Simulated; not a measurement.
# Phonon-limited resistivity of TlBi2 (P6/mmm)

Question: is the lattice of TlBi2 (P6/mmm) stable, and if so, what are its coupling constant and resistivity?

Calculated with an electronic-structure code; DFT PBEsol, scalar-relativistic, plane waves, PAW; PAW set soft_1.

**What experiment says.**

“Superconductivity in TlBi2 with a large Kadowaki-Woods ratio” (2022, arxiv:2204.04863) reports for TlBi2, by relaxation calorimetry (polycrystal, superconductivity suppressed by 2 T field): Sommerfeld coefficient γ (normal-state electronic specific heat coefficient, at 2 T, fit below …) 8.63 mJ/(mol K²).

**1. The starting structure**

The structure is hexagonal, space group P6/mmm (No. 191). The conventional cell has a = 5.709 Å, b = 5.709 Å, c = 3.394 Å, α = 90.00°, β = 90.00°, γ = 120.00°. Nearest to Tl lie 2 Tl at 3.39 Å and 12 Bi at 3.71 Å. Nearest to Bi lie 5 Bi at 3.30 to 3.39 Å and 6 Tl at 3.71 Å. Farther neighbours are not listed.

Coordinates:

```cif
data_structure
_symmetry_space_group_name_H-M 'P 1'
_symmetry_Int_Tables_number 1
_cell_length_a 5.7087
_cell_length_b 5.7087
_cell_length_c 3.3938
_cell_angle_alpha 90.000
_cell_angle_beta 90.000
_cell_angle_gamma 120.000
_cell_volume 95.78
loop_
_atom_site_label
_atom_site_type_symbol
_atom_site_fract_x
_atom_site_fract_y
_atom_site_fract_z
_atom_site_occupancy
Tl1 Tl 0.00000 0.00000 0.00000 1
Bi2 Bi 0.66667 0.33333 0.50000 1
Bi3 Bi 0.33333 0.66667 0.50000 1
```

**2. Relaxation**

Lattice constant and positions set the bands and the force constants, so the cell is relaxed first.

input.yaml

```yaml
crystal:
  lattice:
    - [5.7086645028, 0.0, 0.0]
    - [-2.8543322514, 4.9438484811, 0.0]
    - [0.0, 0.0, 3.39375558]
  atoms:
    - { symbol: Tl, position: [0.0, 0.0, 0.0] }
    - { symbol: Bi, position: [0.66666667, 0.33333333, 0.5] }
    - { symbol: Bi, position: [0.33333333, 0.66666667, 0.5] }
kpoints:
  mp_grid: { grid: [6, 6, 8] }
hamiltonian:
  xc: pbesol
  pseudopotentials: { kind: paw, paw: { folder: soft_1 }, xc_functional: pbe }
scf:
  occupations: { method: gaussian, width: 0.1 }
output:
  forces: true
  stress: true
  eigenvalues: true
relax:
  adjacent_minimum: "off"
  f_tol: 0.005
  max_steps: 80
  cell: { stress_tol: 0.05 }
```

Run with:

```sh
$ dft run input.yaml --threads 16 --pin off --max-ram 92160MiB --backend cuda --events-out ev --progress --plain --runs-dir out --max-vram 78GiB
```

Numbers of over 12 decimals in the logs are rounded to 6 here.

What it wrote:

```text
Engine: dft, aarch64-unknown-linux-gnu
Pseudopotentials: kind: paw
Pseudopotential: Tl, paw, valence charge 13, recommended cutoff 420 eV (normal), soft_1/Tl.paw
Pseudopotential: Bi, paw, valence charge 15, recommended cutoff 420 eV (normal), soft_1/Bi.paw
Functional definition: PBEsol
  exchange = pbesol_x
  correlation = pbesol_c
[...]
Crystal: 3 atoms, lattice volume = 95.781 Å³
Basis set: ecut = 420 eV, 1883 PW (Γ), exchange–correlation on 80×80×48 points (8 copies of the dense FFT grid, shifted against one another)
Bands: 26, of which v1, the nominal top of the filled ones, is band 22 counted from 1 (21 counted from 0)
Symmetry: 24 space group operations
Space group: P6/mmm (ITA 191), of the structure as read, at distance tolerance 4.6e-5 Å
k-points: 35 of 288
Non-local potential: Tl, projectors of the file, l = 0: 2, l = 1: 2, l = 2: 2, l = 3: 1
Non-local potential: Bi, projectors of the file, l = 0: 2, l = 1: 2, l = 2: 2, l = 3: 1
PAW form: soft (Blöchl's): semilocal exchange-correlation on the pseudo side does not see the compensation charge
PAW frozen core: Tl, regenerated for the run's functional, and the local potential with it (the file was generated under x = pbe(κ = 0.804, μ = 0.219515), c = pbe(β = 0.066725))
PAW frozen core: Bi, regenerated for the run's functional, and the local potential with it (the file was generated under x = pbe(κ = 0.804, μ = 0.219515), c = pbe(β = 0.066725))
PAW one-centre angular grid: Tl, 590 points (default); XC on 64 Gauss nodes
PAW one-centre angular grid: Bi, 590 points (default); XC on 64 Gauss nodes
Initial density: superposition of atomic densities (chi_scale 0.1, normalization cell, long waves kept (reshape's long-wave potential 0.00 eV rms))
Initial wavefunctions: pseudopotential atomic-orbital guess
[...]
Functional: x = pbesol(κ = 0.804, μ = 0.123457), c = pbesol(β = 0.046)
SCF iter   1: F=—  HF=-35787.028376 eV  |F-HF|=—  |Δ(HF+E_count)|=         —  Δρ=1.82e-2  dr2=1.10e0  ethr=3.10e-3  ⟨swp⟩=6.3  Hψ=4049  notcnv=0
preconditioner: auto → Kerker (q_TF=auto, 2.387 Å⁻¹)  [metal: Δε(μ)=0.088 eV  Ē_g=17.126 eV  σ=0.100 eV  W_gap=0.45  n_scr=26 (ndim 8)  ℏωp=24.9 eV  f_vac=0.000  D(μ)=1.31/eV (n_scr^D=6)]
SCF iter   2: F=—  HF=-35786.801644 eV  |F-HF|=—  |Δ(HF+E_count)|=   2.27e-1  Δρ=1.05e-2  dr2=4.03e-1  ethr=2.55e-3  ⟨swp⟩=2.1  Hψ=1316  notcnv=0
[...]
SCF iter   8: F=-35786.666611 eV  HF=-35786.666611 eV  |F-HF|=2.23e-9  |Δ(HF+E_count)|=   3.04e-8  Δρ=3.26e-6  dr2=1.69e-8  ethr=2.33e-10  ⟨swp⟩=5.3  Hψ=4612  notcnv=0
SCF 1 converged in 8 iterations: F = -35786.666611 eV  dr2 = 1.69e-8
  greatest PAW one-centre occupation: 0.988 electrons in one spin orbital (limit 2), on the Bi atom at site 1 (counted from 0), in its partial waves of l = 2
relax step   1: F+E_penalty+E_count = -35786.66661065 eV  Δ(F+E_penalty+E_count) = +0.000e0 eV  max|allowed force component| = 1.110e-16 eV/Å  Δτ_max = 0.0000 Å  P = -1.886 GPa  Ω = 95.781 Å³  (8 SCF iters, dr2 threshold 1.00e-7 eV, accepted)
[...]
Crystal: 3 atoms, lattice volume = 91.094 Å³
Basis set: ecut = 420 eV, 1787 PW (Γ), exchange–correlation on 80×80×48 points (8 copies of the dense FFT grid, shifted against one another)
[...]
iter 1 solved again at ethr=6.02e-6 eV; its pass at ethr=3.10e-3 eV (dr2=2.59e-3 eV) is discarded
SCF iter   1: F=—  HF=-35786.692161 eV  |F-HF|=—  |Δ(HF+E_count)|=         —  Δρ=9.34e-4  dr2=2.73e-3  ethr=6.02e-6  ⟨swp⟩=2.0  Hψ=5037  notcnv=0
preconditioner: auto → Kerker (q_TF=auto, 2.407 Å⁻¹)  [metal: Δε(μ)=0.110 eV  Ē_g=17.509 eV  σ=0.100 eV  W_gap=0.47  n_scr=26 (ndim 8)  ℏωp=25.5 eV  f_vac=0.000  D(μ)=1.68/eV (n_scr^D=6)]
SCF iter   2: F=—  HF=-35786.691811 eV  |F-HF|=—  |Δ(HF+E_count)|=   3.51e-4  Δρ=6.28e-4  dr2=1.32e-3  ethr=6.02e-6  ⟨swp⟩=1.1  Hψ=913  notcnv=0
[...]
SCF iter   5: F=-35786.691482 eV  HF=-35786.691482 eV  |F-HF|=2.24e-8  |Δ(HF+E_count)|=   2.30e-7  Δρ=7.94e-6  dr2=8.45e-8  ethr=6.98e-10  ⟨swp⟩=6.1  Hψ=5063  notcnv=0
SCF 2 converged in 5 iterations: F = -35786.691482 eV  dr2 = 8.45e-8
  greatest PAW one-centre occupation: 0.988 electrons in one spin orbital (limit 2), on the Bi atom at site 2 (counted from 0), in its partial waves of l = 2
relax step   2: F+E_penalty+E_count = -35786.69148203 eV  Δ(F+E_penalty+E_count) = -2.487e-2 eV  max|allowed force component| = 1.789e-16 eV/Å  Δτ_max = 0.0000 Å  P = +0.307 GPa  Ω = 91.094 Å³  energy of the carried Pulay correction = +3.447e-4 eV  (5 SCF iters, dr2 threshold 3.00e-7 eV, accepted)
[...]
Crystal: 3 atoms, lattice volume = 91.712 Å³
[...]
iter 1 solved again at ethr=2.05e-7 eV; its pass at ethr=3.10e-3 eV (dr2=8.80e-5 eV) is discarded
[...]
SCF iter   4: F=-35786.692176 eV  HF=-35786.692176 eV  |F-HF|=2.05e-8  |Δ(HF+E_count)|=   1.81e-7  Δρ=6.57e-6  dr2=5.78e-8  ethr=6.98e-10  ⟨swp⟩=5.5  Hψ=4823  notcnv=0
SCF 3 converged in 4 iterations: F = -35786.692176 eV  dr2 = 5.78e-8
relax step   3: F+E_penalty+E_count = -35786.69217637 eV  Δ(F+E_penalty+E_count) = -6.943e-4 eV  max|allowed force component| = 9.252e-17 eV/Å  Δτ_max = 0.0000 Å  P = -0.028 GPa  Ω = 91.712 Å³  energy of the carried Pulay correction = +2.981e-4 eV  (4 SCF iters, dr2 threshold 3.00e-7 eV, accepted)
[...]
relax step   4: F+E_penalty+E_count = -35786.69220639 eV  Δ(F+E_penalty+E_count) = -3.002e-5 eV  max|allowed force component| = 7.401e-17 eV/Å  Δτ_max = 0.0000 Å  P = -0.008 GPa  Ω = 91.668 Å³  energy of the carried Pulay correction = +3.014e-4 eV  (3 SCF iters, dr2 threshold 8.02e-9 eV, accepted)
[...]
iter 1 solved again at ethr=1.14e-7 eV; its pass at ethr=3.10e-3 eV (dr2=4.92e-5 eV) is discarded
SCF iter   1: F=—  HF=-35786.691860 eV  |F-HF|=—  |Δ(HF+E_count)|=         —  Δρ=3.09e-5  dr2=1.59e-7  ethr=1.14e-7  ⟨swp⟩=3.1  Hψ=6995  notcnv=0
SCF iter   2: F=—  HF=-35786.691918 eV  |F-HF|=—  |Δ(HF+E_count)|=   5.84e-5  Δρ=1.61e-5  dr2=4.16e-8  ethr=3.69e-10  ⟨swp⟩=2.2  Hψ=1608  notcnv=0
SCF iter   3: F=—  HF=-35786.691918 eV  |F-HF|=—  |Δ(HF+E_count)|=   4.29e-8  Δρ=2.61e-6  dr2=2.46e-9  ethr=9.67e-11  ⟨swp⟩=2.9  Hψ=1798  notcnv=0
SCF iter   4: F=—  HF=-35786.691918 eV  |F-HF|=—  |Δ(HF+E_count)|=  6.33e-10  Δρ=3.49e-7  dr2=2.01e-10  ethr=5.72e-12  ⟨swp⟩=2.0  Hψ=1234  notcnv=0
SCF iter   5: F=-35786.691918 eV  HF=-35786.691918 eV  |F-HF|=0.00e0  |Δ(HF+E_count)|=  7.28e-12  Δρ=9.71e-8  dr2=1.57e-11  ethr=1.00e-12  ⟨swp⟩=6.9  Hψ=4801  notcnv=0
SCF 5 converged in 5 iterations: F = -35786.691918 eV  dr2 = 1.57e-11
relax step   5: F+E_penalty+E_count = -35786.69191832 eV  Δ(F+E_penalty+E_count) = +2.881e-4 eV  max|allowed force component| = 7.401e-17 eV/Å  Δτ_max = 0.0000 Å  P = -0.009 GPa  Ω = 91.668 Å³  stress off target by 1.79e-2 GPa  SCF on the basis re-selected at this cell (its energy is not comparable with the rows above)  (5 SCF iters)
basis re-selected at this cell: Δ(F+E_penalty+E_count) = +2.881e-4 eV, ΔP = -0.002 GPa vs the last step (what re-selecting the basis moved, of the pressure what is left beyond the Pulay correction that the steps carried, after the strain that the cell walked since its last selection, with what the two solves' SCF thresholds leave and, on support functions, any second-order correction that the steps lacked; it is no m [...]
SCF converged after 5 iterations
Free energy (F): -35786.691918 eV
Harris-Foulkes:  -35786.691918 eV  (|F-HF|=0.00e0)
Internal energy: -35786.683455 eV  (E = F + TS)
E sigma→0 (E₀):  -35786.687686 eV
Entropy (-TS):   -0.008464 eV (-2.821 meV/atom)
Fermi energy:    11.308779 eV
--- Per-component energies (eV) ---
  E_band       = -163.293126
  E_kinetic    = 774.736176
  E_local      = -3257.385827  (includes V_loc(G=0)·N_el)
  E_nonlocal   = 1137.705184
  E_hartree    = 1199.262738
  E_xc         = -486.400650
  E_vxc        = -386.631249  (∫ρ·V_xc dr)
  E_paw        = -31055.593305  (= ΣΔE_a)
  E_vpaw       = -830.243210  (= ΣTr[D̂ρ^β])
  E_aug_tail   = 0.000361  (compensation charges beyond the density's cutoff)
  E_ewald      = -4099.226052
  E_core_change = 0.217921  (= ΣΔE_core)
  E_smearing   = -0.008464  (= −TS)
  E_closure    = -0.000000  (closes the sum)
  Σ components = -35786.691918   (vs F -35786.691918, Δ=0.00e0)
--- Forces (eV/Å), atoms counted from 1 ---
  atom   1  Tl    -0.00000000    -0.00000000     0.00000000
  atom   2  Bi     0.00000000    -0.00000000     0.00000000
  atom   3  Bi    -0.00000000     0.00000000     0.00000000
  max |Σ_I F_I| component: 1.85e-17 eV/Å
--- Stress (GPa, compression-positive) ---
       -0.017922       0.000000       0.000000
       -0.000000      -0.017922       0.000000
        0.000000       0.000000       0.008355
  P = ⅓ Tr σ = -0.0092 GPa (-0.092 kbar)
--- Band table (eV; the first three rows and the last of 35) ---
  k-point 0: bands = [... 18 lower, 7.8591, 7.8591, 9.1460, 9.1460, 13.4214, 16.8098, 17.7751, 18.0074]
  k-point 1: bands = [... 18 lower, 8.0279, 8.0279, 9.4051, 9.4051, 11.7193, 15.0386, 17.8070, 17.8070]
  k-point 2: bands = [... 18 lower, 8.4887, 8.4887, 9.4894, 10.1561, 10.1561, 12.3316, 15.0469, 16.6045]
  k-point 34: bands = [... 18 lower, 7.2945, 7.3279, 7.3279, 11.7518, 11.7518, 12.4598, 14.3937, 14.3937]
--- Relaxed structure (4 steps of the walk, 4 accepted, 1 SCFs on fresh bases) ---
  F+E_penalty+E_count = -35786.69191832 eV   max|allowed force component| = 7.401e-17 eV/Å   (the final SCF, on the basis selected at the relaxed cell)
  cell:  # Å, volume = 91.6678 Å³
    - [5.622897, 0.0, 0.0]
    - [-2.811448, 4.869571, 0.0]
    - [0.0, 0.0, 3.347850]
  atoms:
    - { symbol: Tl, position: [0, 0, 0.0] }
    - { symbol: Bi, position: [0.666667, 0.333333, 0.5] }
    - { symbol: Bi, position: [0.333333, 0.666667, 0.5] }
```

Wall time 3.2 s (1 × NVIDIA GB200 with 16 threads of Arm Neoverse V2, shared host); peak memory 1.1 GiB.

Step by step:

```tsv
step	energy less that of the first step (eV)	largest force component (eV/Å)	pressure (GPa)	volume (Å³)
1	0.0000	0.0000	-1.89	95.78
2	-0.0249	0.0000	0.31	91.09
3	-0.0256	0.0000	-0.03	91.71
4	-0.0256	0.0000	-0.01	91.67
5*	-0.0253	0.0000	-0.01	91.67
```

Relaxation steps marked * repeat the geometry before them on a plane-wave basis chosen anew for their cell, so energy and pressure can jump there.

Forces are held to the 24 operations that the run works with; a distortion that breaks them can't arise in this run.

```tsv
conventional cell, symmetrised	before	after	change
a (Å)	5.709	5.623	-1.5 %
b (Å)	5.709	5.623	-1.5 %
c (Å)	3.394	3.348	-1.4 %
volume (Å³/atom)	31.93	30.56	-4.3 %
```

The relaxed structure:

```xyz
3
Lattice="5.6229 0.0000 0.0000 -2.8114 4.8696 0.0000 0.0000 0.0000 3.3479" Properties=species:S:1:pos:R:3 pbc="T T T"
Tl    0.0000    0.0000    0.0000
Bi    2.8114    1.6232    1.6739
Bi    0.0000    3.2464    1.6739
```

Numbers from this step:

```yaml
pressure: -0.009163 GPa
volume_per_atom: 30.56 Å³/atom
metallic_on_mesh: yes
gap_on_the_k_mesh: 0 eV
```

The largest force is now zero by symmetry and the largest stress component 0.018 GPa.

**3. Relaxing tightly for phonons**

No force is left; the cell is relaxed once more with another smearing and tight thresholds.

input.yaml, the sections that differ from step 2:

```yaml
crystal:
  lattice:
    - [5.622896829, 0.0, 0.0]
    - [-2.8114484145, 4.8695714967, 0.0]
    - [0.0, 0.0, 3.3478502539]
  atoms:
    - { symbol: Tl, position: [0.0, 0.0, 0.0] }
    - { symbol: Bi, position: [0.6666666667, 0.3333333333, 0.5] }
    - { symbol: Bi, position: [0.3333333333, 0.6666666667, 0.5] }
scf:
  occupations: { method: methfessel_paxton, width: 0.2 }
relax:
  adjacent_minimum: "off"
  f_tol: 0.001
  max_steps: 60
  cell: { stress_tol: 0.01 }
# kpoints, hamiltonian, output: as in step 2
```

What it wrote:

```text
[the first part of the log is left out]
  E_paw        = -31055.575159  (= ΣΔE_a)
  E_vpaw       = -830.220610  (= ΣTr[D̂ρ^β])
  E_aug_tail   = 0.000361  (compensation charges beyond the density's cutoff)
  E_ewald      = -4098.756022
  E_core_change = 0.217921  (= ΣΔE_core)
  E_smearing   = -0.002020  (= −TS)
  E_closure    = 0.000000  (closes the sum)
  Σ components = -35786.688113   (vs F -35786.688113, Δ=0.00e0)
[...]
--- Stress (GPa, compression-positive) ---
        0.000140       0.000000       0.000000
        0.000000       0.000140       0.000000
        0.000000       0.000000      -0.000053
  P = ⅓ Tr σ = 0.0001 GPa (0.001 kbar)
--- Band table (eV; the first three rows and the last of 35) ---
[...]
--- Relaxed structure (3 steps of the walk, 3 accepted, 1 SCFs on fresh bases) ---
[...]
cell:  # Å, volume = 91.7004 Å³
    - [5.626536, 0.0, 0.0]
    - [-2.813268, 4.872723, 0.0]
    - [0.0, 0.0, 3.344712]
  atoms:
    - { symbol: Tl, position: [0, 0, 0.0] }
    - { symbol: Bi, position: [0.666667, 0.333333, 0.5] }
    - { symbol: Bi, position: [0.333333, 0.666667, 0.5] }
```

The job ended after 2.8 s (1 × NVIDIA GB200 with 16 threads; peak memory 1 GiB).

Little changed from the start: no atom moved by 0.005 Å and no cell edge by 0.1 %.

This step gave:

```
pressure        : 7.55e-5 GPa
volume per atom : 30.57 Å³/atom
```

The largest force is now zero by symmetry and the largest stress component 1.4e-4 GPa, small enough for phonons.

(Continued in part 2 of 3.)

[Logs are printed without paths, hosts, clocks, repeated set-up lines and the standing remarks that a program may print on its own settings, such as how far it seeks lower states.]

[Hosts, paths, dates, database ids (printed as entryN), source tags and the programs' standing remarks are cut or masked in the printed files.]
